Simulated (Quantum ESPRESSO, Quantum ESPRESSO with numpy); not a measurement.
## HfO2: strain of the second free axis against imposed strain, fitted and tested on a withheld row

System: HfO2, 1 Hf and 2 O in the cell. From the study “HfO2 under uniaxial strain along [110]”.

Method: DFT PBEsol, scalar-relativistic, plane waves, GBRV ultrasoft pseudopotentials (Quantum ESPRESSO 7.5). Settings shared by all rows: cutoff 45 Ry, 6×6×6 k-mesh. Under compression the gap changes by -1 meV for each per cent of compression (line through 5 points, worst residual 0 meV). Under tension the gap changes by -26 meV for each per cent of tension (line through 5 points, worst residual 0 meV). Semilocal functionals usually give gaps that are too small, and light masses that are too light along with them. Spin–orbit coupling is left out, which can shift and split bands of the heavier elements.

Strain along [110] imposed, the two axes across it free; first free axis [1-10], second [001].

The table, with one value held back:

| imposed strain | strain of the second free axis |
| --- | --- |
| -0.02 | 0.00159 |
| -0.015 | 0.00116 |
| -0.01 | 0.00076 |
| -0.005 | 0.00039 |
| 0 | 0.00000 |
| 0.005 | -0.00029 |
| 0.01 | ? |
| 0.015 | -0.00088 |
| 0.02 | -0.00114 |

**Question.** What strain of the second free axis should the row at imposed strain = 0.01 hold? Fit a suitable law to the other rows.

**Law.** Within linear elasticity a free axis answers in proportion to the imposed strain x; a constant takes up the residual stress of the start and a quadratic term the anharmonic part. In symbols, η = c0 + c1 x + c2 x².

**Fit.** Least squares on 8 rows gives c0 = 2.5446e-5, c1 = -0.068173 and c2 = 0.503359.

| imposed strain | computed | fit | computed − fit |
| --- | --- | --- | --- |
| -0.02 | 0.00159 | 0.001590 | 0.000000 |
| -0.015 | 0.00116 | 0.001161 | -0.000001 |
| -0.01 | 0.00076 | 0.000758 | 0.000002 |
| -0.005 | 0.00039 | 0.000379 | 0.000011 |
| 0 | 0.00000 | 0.000025 | -0.000025 |
| 0.005 | -0.00029 | -0.000303 | 0.000013 |
| 0.015 | -0.00088 | -0.000884 | 0.000004 |
| 0.02 | -0.00114 | -0.001137 | -0.000003 |

The ratio is c1 = -0.0682.

**Prediction.** At imposed strain = 0.01 the law predicts -0.000606. The computed value is -0.00060, within one unit of its last digit of the prediction. The row lies between fitted rows, so this is an interpolation. The miss is of the size of the rounding of the printed values.

Measured cost of this study's runs, whether or not they are used above (Quantum ESPRESSO's pw.x, PBEsol, HfO2, 3 atoms, cutoff 45 Ry), all on 4 MPI ranks of Arm Neoverse V1, shared host:

| run | k-mesh | dense mesh | runs | wall time |
| --- | --- | --- | --- | --- |
| SCF | 6×6×6 | – | 3 | 3.4 to 4.9 s each |
| cell relaxation | 6×6×6 | – | 1 | 18 s |
| relaxation of atoms | 6×6×6 | – | 19 | 6.3 to 20 s each |
| states at fixed density | 8×8×8 | 8×8×8 | 9 | 5.1 to 5.3 s each |
| bands at fixed density | – | – | 18 | 3.4 to 15 s each |

Each time is that of one step. Some steps read the files of earlier runs, which need not all be listed here.

[Hosts, paths, dates, database ids (printed as entryN), source tags and the programs' standing remarks are cut or masked in the printed files.]
